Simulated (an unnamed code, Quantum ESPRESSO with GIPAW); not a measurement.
# Si2N2O (Sinoite): reducing one 29Si shielding tensor by hand

A GIPAW calculation (PBEsol, plane-wave PAW, Quantum ESPRESSO with GIPAW in a patched development version; no macroscopic shape term) gives this shielding tensor, in ppm and Cartesian axes, for one Si site of Si2N2O (Sinoite) (atom 1; SiON3; site symmetry 1):

```
    384.67      -10.35        4.19
     11.62      375.93       10.43
      7.72        2.69      387.42
```

The cell is the Cmc2_1 form of a database entry, atoms relaxed, static and at 0 K.

Shifts follow from reference lines fitted to measured solids with this functional and these files. 29Si bound to N, or without O or F neighbours: δ = (334.7 − σ) / 1.050, zero at TMS, fitted to 5 measured values, from LiSiNO, Si3N4 and SiC, with a scatter of 4.5 ppm r.m.s. (this compound left out), with σ taken with the shape term of a sphere (8.8 ppm here). Kinds of site that fitted badly were split off after the misses were seen, so the scatter is that of the points kept.

**Task.** Find the isotropic shielding, the principal values, span and skew, and the reduced anisotropy and asymmetry, and turn them into shifts.

1. The isotropic value is a third of the trace: (384.67 + 375.93 + 387.42) / 3 = 382.7 ppm.

2. Line positions depend to first order on the symmetric part alone, (σ + σᵀ)/2. The antisymmetric part, at most 11.0 ppm here, drops out. Less the isotropic value, the symmetric part is

```
      2.00        0.63        5.96
      0.63       -6.74        6.56
      5.96        6.56        4.75
```

3. For this traceless matrix D, let p = tr(D²)/6 = 38.30 and q = det(D)/2 = 68.50. With φ = arccos(q / p^(3/2)) / 3 = 24.40°, the eigenvalues are 2√p cos(φ + 120°·m): 11.3, -1.2 and -10.1. So σ11 = 372.6, σ22 = 381.5 and σ33 = 393.9 ppm.

4. Span Ω = σ33 − σ11 = 21.3 ppm. Skew κ = 3(σ_iso − σ22)/Ω = 0.17.

5. In the Haeberlen order, zz is the value farthest from σ_iso (393.9), yy the nearest (381.5). The reduced anisotropy is σ_zz − σ_iso = 11.3 ppm and η = (σ_yy − σ_xx)/(σ_zz − σ_iso) = 0.79.

6. On the shift scale δ = (334.7 − σ − 8.8) / 1.050: δ_iso = -54.1 ppm, δ11 = -44.5, δ22 = -53.0, δ33 = -64.8 ppm. From the shielding alone, a static powder pattern of a rigid site has its edges at δ11 and δ33 and its peak at δ22. The line's scatter, 4.5 ppm, is the least error to expect on δ_iso. The slope was fitted to isotropic values, so its use on principal values is an assumption. The sphere's term is a rough estimate taken as isotropic; its anisotropy can move the principal values by a few ppm, most in hexagonal and trigonal cells, where this build's susceptibility is unreliable.

Wall times in the study that this comes from, which may hold more runs than are used here (PBEsol, Si2N2O, 10 atoms, k-mesh 3×3×3, cutoff 55 Ry), all on 4 MPI ranks of Arm Neoverse V1, shared host:

| program | run | wall time |
| --- | --- | --- |
| Quantum ESPRESSO's pw.x | SCF | 33 s |
| Quantum ESPRESSO's gipaw.x | NMR shieldings | 2.7 min |

Each time is that of one step. Some steps read the files of earlier runs, which need not all be listed here.

[Banner, clock, file and message-heading lines were taken out of the pw.x and gipaw.x logs.]

[Logs are printed without paths, hosts, clocks, repeated set-up lines and the standing remarks that a program may print on its own settings, such as how far it seeks lower states.]

[Hosts, paths, dates, database ids (printed as entryN), source tags and the programs' standing remarks are cut or masked in the printed files.]

[This study's Quantum ESPRESSO runs used a patched development version (8.0dev).]
